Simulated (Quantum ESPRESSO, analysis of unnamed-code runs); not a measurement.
# LiBr (Fm-3m):H_i (+1), modes by finite differences (Quantum ESPRESSO)

Aim: the highest vibrational modes at H_i in LiBr (Fm-3m), charge +1, from forces under small displacements. Model: a cell of 54 host atoms with 1 H put in.

Program: Quantum ESPRESSO 7.5. Level of theory: Quantum ESPRESSO plane-wave DFT, PBE, GBRV 1.5 PBE potentials; relaxation and finite-displacement force constants of a defect supercell. Results are calculated unless marked as measured.

## (1) Set-up

The cell holds 55 atoms: 27 Li, 27 Br and 1 H. Its edges and angles: a = 11.687 Å, b = 11.687 Å, c = 11.687 Å, α = 60.0°, β = 60.0°, γ = 60.0°. It derives from LiBr. Nearest the centre at fractional (0.598, 0.402, 0.402): H55 at 0.03 Å, Li45 at 1.14 Å, Br28 at 1.62 Å, Br44 at 2.96 Å, Br40 at 2.98 Å, Br26 at 2.98 Å, Br22 at 2.99 Å, Li51 at 3.18 Å. The cell carries charge +1.

The host's cell was relaxed beforehand at this level; the supercell's shortest repeat is 11.7 Å, and it is sampled at the zone centre.

## (2) Relaxation

Harmonic modes want a structure without forces; the start is slightly displaced and has no symmetry.

File pw.in:

```
&CONTROL
  calculation = 'relax'
  prefix = 'pwscf'
  outdir = './tmp'
  pseudo_dir = './pseudo'
  tprnfor = .true.
  disk_io = 'low'
  nstep = 90
  forc_conv_thr = 0.00047
  etot_conv_thr = 0.0001
/
&SYSTEM
  ibrav = 0
  nat = 55
  ntyp = 3
  ecutwfc = 45
  ecutrho = 360
  nbnd = 143
  occupations = 'smearing'
  smearing = 'fd'
  degauss = 0.00073499
  tot_charge = 1
  nosym = .true.
/
&ELECTRONS
  conv_thr = 6d-08
  electron_maxstep = 100
  mixing_beta = 0.5
/
&IONS
  ion_dynamics = 'bfgs'
/
ATOMIC_SPECIES
Li     6.9400 li_pbe_v1.4.uspp.F.UPF
Br    79.9040 br_pbe_v1.4.uspp.F.UPF
H      1.0080 h_pbe_v1.4.uspp.F.UPF
CELL_PARAMETERS angstrom
   0.0000000000    8.2641210545    8.2641210545
   8.2641210545    0.0000000000    8.2641210545
   8.2641210545    8.2641210545    0.0000000000
ATOMIC_POSITIONS crystal
Li     0.0007650438    0.0013975928    0.0010913500
Br     0.1659973666    0.1684274127    0.1667783503
Li    -0.0018176398    0.0007206136    0.3332137077
Br     0.1657524680    0.1677959313    0.4986479202
Li     0.0007213015   -0.0000816245    0.6660887128
Br     0.1648978376    0.1680903117    0.8338831628
Li     0.0016575920    0.3321783355   -0.0019753499
Br     0.1635230002    0.5003220304    0.1687635567
Li    -0.0005772873    0.3318012348    0.3365188986
Br     0.1652909583    0.4973064203    0.5018229047
Li     0.0013178350    0.3320700471    0.6664553862
Br     0.1668736598    0.5013903700    0.8297862844
Li     0.0022393052    0.6627630806    0.0016167852
Br     0.1685704116    0.8329097413    0.1658006889
Li    -0.0001954342    0.6679622914    0.3328333106
Br     0.1616693466    0.8362344551    0.4998112354
Li     0.0000352153    0.6649692318    0.6643715743
Br     0.1663370396    0.8352928061    0.8335128477
Li     0.3338717344    0.0014872161    0.0023316665
Br     0.5023036047    0.1667962110    0.1659980225
Li     0.3325632757    0.0014357956    0.3327436357
Br     0.5010305872    0.1646199440    0.5011094827
Li     0.3343090394   -0.0007020714    0.6657798107
Br     0.5018778453    0.1659040942    0.8322130647
Li     0.3326581974    0.3352325454   -0.0009541824
Br     0.5000906808    0.4993945453    0.1662982511
Li     0.3310043487    0.3315685451    0.3368622379
Br     0.4980811951    0.4991465137    0.5005531044
Li     0.3317548553    0.3322896042    0.6684186652
Br     0.4978356054    0.4995844821    0.8342503937
Li     0.3330595367    0.6683301361   -0.0014470873
Br     0.4996842276    0.8333235058    0.1664071479
Li     0.3319812599    0.6690824658    0.3324385823
Br     0.5003970129    0.8348870623    0.4984864370
Li     0.3325094122    0.6680802096    0.6643243982
Br     0.5006251980    0.8325147557    0.8339040209
Li     0.6627890095   -0.0012678278    0.0021683217
Br     0.8335153935    0.1675338479    0.1648747787
Li     0.6696942464   -0.0009625633    0.3310052134
Br     0.8331293204    0.1662829243    0.5004914304
Li     0.6668190830    0.0026286855    0.6639405173
Br     0.8349795043    0.1645604882    0.8327695512
Li     0.6668359841    0.3310406936   -0.0008626028
Br     0.8323774923    0.4987783378    0.1683790993
Li     0.6658693919    0.3323719371    0.3335744262
Br     0.8321367681    0.5024549910    0.4994029062
Li     0.6629286663    0.3349338536    0.6703829632
Br     0.8364188220    0.5005345930    0.8332166432
Li     0.6650990807    0.6652073732    0.0013704572
Br     0.8348361348    0.8321148878    0.1696861559
Li     0.6661799881    0.6662661328    0.3319013407
Br     0.8323824394    0.8348445899    0.5000864443
Li     0.6669053637    0.6673986915    0.6671095431
Br     0.8335472228    0.8310907186    0.8322565252
H      0.5963366959    0.4045282721    0.4018975458
K_POINTS gamma
```

The run is started by

```console
OMP_NUM_THREADS=1 mpirun -n 4 pw.x -in pw.in > pw.out
```

What it wrote:

```text
[shortened: banners, details of potentials and solvers, and blank lines are left out]
     gamma-point specific algorithms are used
     bravais-lattice index     =            0
     lattice parameter (alat)  =      22.0857  a.u.
     unit-cell volume          =    7617.5727 (a.u.)^3
     number of atoms/cell      =           55
     number of atomic types    =            3
     number of electrons       =       270.00
     number of Kohn-Sham states=          143
     kinetic-energy cutoff     =      45.0000  Ry
     charge density cutoff     =     360.0000  Ry
     scf convergence threshold =      6.0E-08
     mixing beta               =       0.5000
     number of iterations used =            8  plain     mixing
     energy convergence thresh.=      1.0E-04
     force convergence thresh. =      4.7E-04
     Exchange-correlation=  SLA  PW   PBX  PBC
                           (   1   4   3   4   0   0   0)
     nstep                     =           90
     crystal axes: (cart. coord. in units of alat)
               a(1) = (   0.000000   0.707107   0.707107 )
               a(2) = (   0.707107   0.000000   0.707107 )
               a(3) = (   0.707107   0.707107   0.000000 )
     PseudoPot. # 1 for Li read from file:
     li_pbe_v1.4.uspp.F.UPF
     Pseudo is Ultrasoft, Zval =  3.0
     PseudoPot. # 2 for Br read from file:
     br_pbe_v1.4.uspp.F.UPF
     Pseudo is Ultrasoft + core correction, Zval =  7.0
[...]
PseudoPot. # 3 for H  read from file:
     h_pbe_v1.4.uspp.F.UPF
     Pseudo is Ultrasoft, Zval =  1.0
     atomic species   valence    mass     pseudopotential
     Li                3.00     6.94000     Li( 1.00)
     Br                7.00    79.90400     Br( 1.00)
     H                 1.00     1.00800     H ( 1.00)
     No symmetry found
     site n.     atom                  positions (alat units)
         1        Li     tau(   1) = (   0.0017599   0.0013127   0.0015292  )
         2        Br     tau(   2) = (   0.2370263   0.2353080   0.2364740  )
         3        Li     tau(   3) = (   0.2361272   0.2343324  -0.0007757  )
         4        Br     tau(   4) = (   0.4712470   0.4698020   0.2358543  )
[...]
number of k points=     1  Fermi-Dirac smearing, width (Ry)=  0.0007
                       cart. coord. in units 2pi/alat
        k(    1) = (   0.0000000   0.0000000   0.0000000), wk =   2.0000000
     Dense  grid:   439384 G-vectors     FFT dimensions: ( 135, 135, 135)
     Smooth grid:   155190 G-vectors     FFT dimensions: (  96,  96,  96)
     starting charge     258.8294, renormalised to     270.0000
     Self-consistent Calculation
     iteration #  1     ecut=    45.00 Ry     beta= 0.50
     total energy              =   -1662.67494449 Ry
     estimated scf accuracy    <       0.66164540 Ry
     iteration #  2     ecut=    45.00 Ry     beta= 0.50
     total energy              =   -1662.72058124 Ry
     estimated scf accuracy    <       0.12082616 Ry
     iteration #  3     ecut=    45.00 Ry     beta= 0.50
     total energy              =   -1662.73171219 Ry
     estimated scf accuracy    <       0.01978398 Ry
[...]
estimated scf accuracy    <       0.00000322 Ry
     iteration #  8     ecut=    45.00 Ry     beta= 0.50
     total energy              =   -1662.73690649 Ry
     estimated scf accuracy    <       0.00000046 Ry
     iteration #  9     ecut=    45.00 Ry     beta= 0.50
     total energy              =   -1662.73690681 Ry
     estimated scf accuracy    <       0.00000007 Ry
     iteration # 10     ecut=    45.00 Ry     beta= 0.50
     End of self-consistent calculation
          k = 0.0000 0.0000 0.0000 ( 19391 PWs)   bands (ev):
   -43.9679 -43.0209 -42.7769 -42.7344 -42.7283 -42.7270 -42.3177 -42.3154
   -42.3120 -42.2936 -42.2934 -42.2865 -42.2782 -42.2748 -42.2729 -42.2611
   -42.2604 -42.2599 -42.2499 -42.2463 -42.2365 -42.2356 -42.2338 -42.1978
   -42.1944 -42.1804 -42.1421 -14.4481 -11.3352 -11.1306 -11.1171 -11.1075
[...]
the Fermi energy is     2.7735 ev
!    total energy              =   -1662.73690686 Ry
     estimated scf accuracy    <          5.3E-09 Ry
     smearing contrib. (-TS)   =       0.00000000 Ry
     internal energy E=F+TS    =   -1662.73690686 Ry
     The total energy is F=E-TS. E is the sum of the following terms:
     one-electron contribution =    -235.13506576 Ry
     hartree contribution      =     180.95039765 Ry
     xc contribution           =    -799.79407009 Ry
     ewald contribution        =    -808.75816866 Ry
     convergence has been achieved in  10 iterations
     Forces acting on atoms (cartesian axes, Ry/au):
     atom    1 type  1   force =    -0.00214552   -0.00082357   -0.00098230
     atom    2 type  2   force =    -0.00116611   -0.00011259    0.00050467
     atom    3 type  1   force =    -0.00327616   -0.00241896   -0.00004156
     atom    4 type  2   force =    -0.00080135    0.00174365    0.00003156
[...]
Total force =     0.423186     Total SCF correction =     0.000069
     BFGS Geometry Optimization
     Energy error            =      1.8E-01 Ry
     Gradient error          =      3.1E-01 Ry/Bohr
     number of scf cycles    =   1
     number of bfgs steps    =   0
     energy             new  =   -1662.7369068568 Ry
     new trust radius        =       0.3091820513 bohr
     new conv_thr            =       0.0000000600 Ry
ATOMIC_POSITIONS (crystal)
Li               0.0007759179        0.0013238189        0.0010277399
Br               0.1660472548        0.1684098404        0.1667212529
Li              -0.0017915257        0.0006918381        0.3330327003
Br               0.1658349605        0.1677154594        0.4986770790
[...]
Self-consistent Calculation
[...]
k = 0.0000 0.0000 0.0000 ( 19391 PWs)   bands (ev):
[...]
the Fermi energy is     4.8427 ev
!    total energy              =   -1662.96748465 Ry
[...]
convergence has been achieved in   6 iterations
     Forces acting on atoms (cartesian axes, Ry/au):
[...]
Total force =     0.001685     Total SCF correction =     0.000025
[...]
number of scf cycles    =  73
     number of bfgs steps    =  72
     energy             old  =   -1662.9674707173 Ry
     energy             new  =   -1662.9674846508 Ry
     CASE: energy            _new < energy            _old
     new trust radius        =       0.0155154589 bohr
[...]
ATOMIC_POSITIONS (crystal)
[...]
Self-consistent Calculation
     iteration #  1     ecut=    45.00 Ry     beta= 0.50
     total energy              =   -1662.96749557 Ry
     estimated scf accuracy    <       0.00001435 Ry
     iteration #  2     ecut=    45.00 Ry     beta= 0.50
     total energy              =   -1662.96749762 Ry
     estimated scf accuracy    <       0.00000150 Ry
     iteration #  3     ecut=    45.00 Ry     beta= 0.50
     total energy              =   -1662.96749784 Ry
     estimated scf accuracy    <       0.00000027 Ry
     iteration #  4     ecut=    45.00 Ry     beta= 0.50
     total energy              =   -1662.96749788 Ry
     estimated scf accuracy    <       0.00000003 Ry
     iteration #  5     ecut=    45.00 Ry     beta= 0.50
     total energy              =   -1662.96749789 Ry
     estimated scf accuracy    <          2.2E-09 Ry
     iteration #  6     ecut=    45.00 Ry     beta= 0.50
     End of self-consistent calculation
          k = 0.0000 0.0000 0.0000 ( 19391 PWs)   bands (ev):
   -42.4758 -42.4687 -42.4431 -42.4428 -42.4370 -42.4346 -42.3923 -42.3738
   -42.3716 -42.3688 -42.3674 -42.3577 -42.3549 -42.3543 -42.3538 -42.3535
   -42.3503 -42.3295 -42.3289 -42.3283 -42.3279 -42.3270 -42.3261 -42.3257
   -42.3233 -42.2889 -42.2833 -12.2581 -11.5815 -11.3516 -11.1115 -11.0891
[...]
the Fermi energy is     4.8430 ev
!    total energy              =   -1662.96749790 Ry
     estimated scf accuracy    <          2.6E-10 Ry
     smearing contrib. (-TS)   =       0.00000000 Ry
     internal energy E=F+TS    =   -1662.96749790 Ry
     The total energy is F=E-TS. E is the sum of the following terms:
     one-electron contribution =    -236.97219490 Ry
     hartree contribution      =     182.05351385 Ry
     xc contribution           =    -799.91108524 Ry
     ewald contribution        =    -808.13773161 Ry
     convergence has been achieved in   6 iterations
     Forces acting on atoms (cartesian axes, Ry/au):
     atom    1 type  1   force =     0.00000844   -0.00002866   -0.00015183
     atom    2 type  2   force =     0.00004746   -0.00008517   -0.00003918
     atom    3 type  1   force =    -0.00014521   -0.00006828    0.00000133
     atom    4 type  2   force =     0.00002652   -0.00007857   -0.00003305
[...]
Total force =     0.001658     Total SCF correction =     0.000028
     Energy error            =      1.3E-05 Ry
     Gradient error          =      4.6E-04 Ry/Bohr
     bfgs converged in  74 scf cycles and  73 bfgs steps
     (criteria: energy <  1.0E-04 Ry, force <  4.7E-04 Ry/Bohr)
     End of BFGS Geometry Optimization
     Final energy             =   -1662.9674978957 Ry
Begin final coordinates
ATOMIC_POSITIONS (crystal)
Li              -0.0005584647       -0.0017873155        0.0004757851
Br               0.1588891437        0.1704618539        0.1656253625
Li               0.0009178454       -0.0055335287        0.3373665136
Br               0.1641165757        0.1660076518        0.5000060239
[...]
End final coordinates
   JOB DONE.
```

Wall time 48 min (4 MPI ranks of Arm Neoverse V1, shared host); peak memory 2.4 GiB.

Relaxation path (22 of 74):

```
step  energy less that of the first step (eV)
   0                                   0.0000
   3                                  -2.0776
   7                                  -2.5644
  10                                  -2.6586
  14                                  -2.6979
  17                                  -2.7074
  21                                  -2.7372
  24                                  -2.7778
  28                                  -2.8522
  31                                  -2.9166
  35                                  -3.0372
  38                                  -3.0738
  42                                  -3.1147
  45                                  -3.1214
  49                                  -3.1284
  52                                  -3.1310
  56                                  -3.1330
  59                                  -3.1341
  63                                  -3.1350
  66                                  -3.1362
  70                                  -3.1368
  73                                  -3.1374
```

The atoms that moved most (Å):

```
atom      dx      dy      dz  length
 H55   0.264   0.018   1.298   1.324
Li45  -0.318   0.001  -0.298   0.436
Li51   0.298   0.012   0.294   0.419
Br44   0.202  -0.007  -0.226   0.303
Li13   0.022  -0.035   0.224   0.228
 Li7  -0.216  -0.001  -0.037   0.219
Li35   0.204   0.022   0.008   0.206
Li29  -0.045  -0.004  -0.200   0.205
```

First to last step the energy falls by 3.137 eV; the largest move, 1.32 Å, is that of H55.

## (3) Displaced atoms

Forces at +u and −u give one row of force constants by a central difference; the threshold is tighter, since small differences of forces are read.

3 atoms, the light atom and those nearest to it (Br28, Br44 and H55) are moved by ±0.015 Å along x, y and z, one at a time: 18 runs. The first:

File pw.in:

```
&CONTROL
  calculation = 'scf'
  prefix = 'pwscf'
  outdir = './tmp'
  pseudo_dir = './pseudo'
  tprnfor = .true.
  disk_io = 'low'
/
&SYSTEM
  ibrav = 0
  nat = 55
  ntyp = 3
  ecutwfc = 45
  ecutrho = 360
  nbnd = 143
  occupations = 'smearing'
  smearing = 'fd'
  degauss = 0.00073499
  tot_charge = 1
  nosym = .true.
/
&ELECTRONS
  conv_thr = 1d-09
  electron_maxstep = 100
  mixing_beta = 0.5
  startingpot = 'file'
  startingwfc = 'file'
/
ATOMIC_SPECIES
Li     6.9400 li_pbe_v1.4.uspp.F.UPF
Br    79.9040 br_pbe_v1.4.uspp.F.UPF
H      1.0080 h_pbe_v1.4.uspp.F.UPF
CELL_PARAMETERS angstrom
   0.0000000000    8.2641210545    8.2641210545
   8.2641210545    0.0000000000    8.2641210545
   8.2641210545    8.2641210545    0.0000000000
ATOMIC_POSITIONS crystal
Li    -0.0005584647   -0.0017873155    0.0004757851
Br     0.1588891437    0.1704618539    0.1656253625
[... 23 atom lines left out ...]
Br     0.4974986962    0.4950670173    0.1685680052
[... 1 atom line left out ...]
Br     0.5135033423    0.4994204634    0.4868238887
[... 11 atom lines left out ...]
Br     0.8311690199    0.1613489899    0.5023180623
[... 3 atom lines left out ...]
Br     0.8060201621    0.4977838084    0.1938300697
Li     0.6671612688    0.2950211164    0.3324215113
[... 9 atom lines left out ...]
H      0.6599202364    0.4979518317    0.3404379280
K_POINTS gamma
```

What it wrote:

```text
[shortened: banners, details of potentials and solvers, and blank lines are left out]
[banner, memory and clock lines left out]
     gamma-point specific algorithms are used
     bravais-lattice index     =            0
     lattice parameter (alat)  =      22.0857  a.u.
     unit-cell volume          =    7617.5727 (a.u.)^3
     number of atoms/cell      =           55
     number of atomic types    =            3
     number of electrons       =       270.00
     number of Kohn-Sham states=          143
     kinetic-energy cutoff     =      45.0000  Ry
     charge density cutoff     =     360.0000  Ry
     scf convergence threshold =      1.0E-09
     mixing beta               =       0.5000
     number of iterations used =            8  plain     mixing
     Exchange-correlation=  SLA  PW   PBX  PBC
                           (   1   4   3   4   0   0   0)
     crystal axes: (cart. coord. in units of alat)
               a(1) = (   0.000000   0.707107   0.707107 )
[...]
The initial density is read from file :
     ./tmp/pwscf.save/charge-density
     Self-consistent Calculation
     iteration #  1     ecut=    45.00 Ry     beta= 0.50
     total energy              =   -1662.96438212 Ry
     estimated scf accuracy    <       0.01137888 Ry
     iteration #  2     ecut=    45.00 Ry     beta= 0.50
[...]
total energy              =   -1662.96744755 Ry
     estimated scf accuracy    <       0.00000001 Ry
     iteration #  9     ecut=    45.00 Ry     beta= 0.50
[...]
k = 0.0000 0.0000 0.0000 ( 19391 PWs)   bands (ev):
   -42.4810 -42.4673 -42.4398 -42.4390 -42.4376 -42.4367 -42.3921 -42.3763
[...]
the Fermi energy is     4.8433 ev
!    total energy              =   -1662.96744755 Ry
     estimated scf accuracy    <          3.7E-10 Ry
[...]
convergence has been achieved in   9 iterations
     Forces acting on atoms (cartesian axes, Ry/au):
     atom    1 type  1   force =    -0.00001519   -0.00002843   -0.00014037
[...]
Total force =     0.004435     Total SCF correction =     0.000025
```

Elapsed: 43 s, on 4 MPI ranks; peak memory 2.2 GiB.

Force on H55 when it is itself moved (eV/Å):

```
move       Fx       Fy       Fz
  −x   0.0483  -0.0034  -0.0164
  +x  -0.0407  -0.0034   0.0076
  −y   0.0039   0.0196  -0.0045
  +y   0.0039  -0.0263  -0.0045
  −z  -0.0082  -0.0034   0.0397
  +z   0.0158  -0.0034  -0.0486
```

The 18 runs took 13 min together.

## (4) The modes

The force constants among the moved atoms are symmetrised, corrected on the diagonal by the sum over all atoms, weighted by the masses and diagonalised.

Frequencies (cm⁻¹): 42, 65, 66, 70, 74, 205, 644, 764, 1010.

The highest, neighbours within 1.3 cm⁻¹ together:

```
mode (cm⁻¹)  modes   mostly on  share
       1010      1         H55   0.99
        764      1         H55   1.00
        644      1         H55   0.99
        205      1  2 Br atoms   1.00
         74      1  2 Br atoms   1.00
         70      1        Br44   0.92
         65      2  2 Br atoms   1.00
         42      1  2 Br atoms   0.99
```

With one mass changed (modes that lie mostly on that atom and can be followed):

```
atom  new mass (u)  mode (cm⁻¹)  with the new mass (cm⁻¹)  old over new
 H55         2.014         1010                       718         1.408
 H55         2.014          764                       541         1.411
 H55         2.014          644                       457         1.410
```

## (5) Summary of results

```json
{"atoms displaced": "3", "highest modes": "1010, 764, 644, 205 cm⁻¹", "highest mode lies on": "H55, share 0.99"}
```

What this shows: The highest mode lies at 1010 cm⁻¹, with a share of 0.99 on H55. In the relaxed cell the nearest neighbours of H55 are Br28 at 1.70 Å, Br44 at 1.71 Å and Li51 at 2.37 Å. A mass of 2.01 u on H55 moves the 1010 cm⁻¹ mode to 718 cm⁻¹, a ratio of 1.408 against 1.414 for the atom alone on a fixed wall. The host's spectrum isn't part of this session; modes inside it are discrete here only because the other atoms are held. The runs told in this session's steps took 61 min of wall time together, on 4 MPI ranks. Limits: harmonic modes at zero temperature, one cell at the zone centre, and PBE's own bond lengths, which move frequencies by a few per cent; hydrogen in a bridge or a short hydrogen bond is strongly anharmonic, and modes on the outer displaced atoms depend on the cut.

[Logs are printed without paths, hosts, clocks, repeated set-up lines and the standing remarks that a program may print on its own settings, such as how far it seeks lower states.]

[Hosts, paths, dates, database ids (printed as entryN), source tags and the programs' standing remarks are cut or masked in the printed files.]
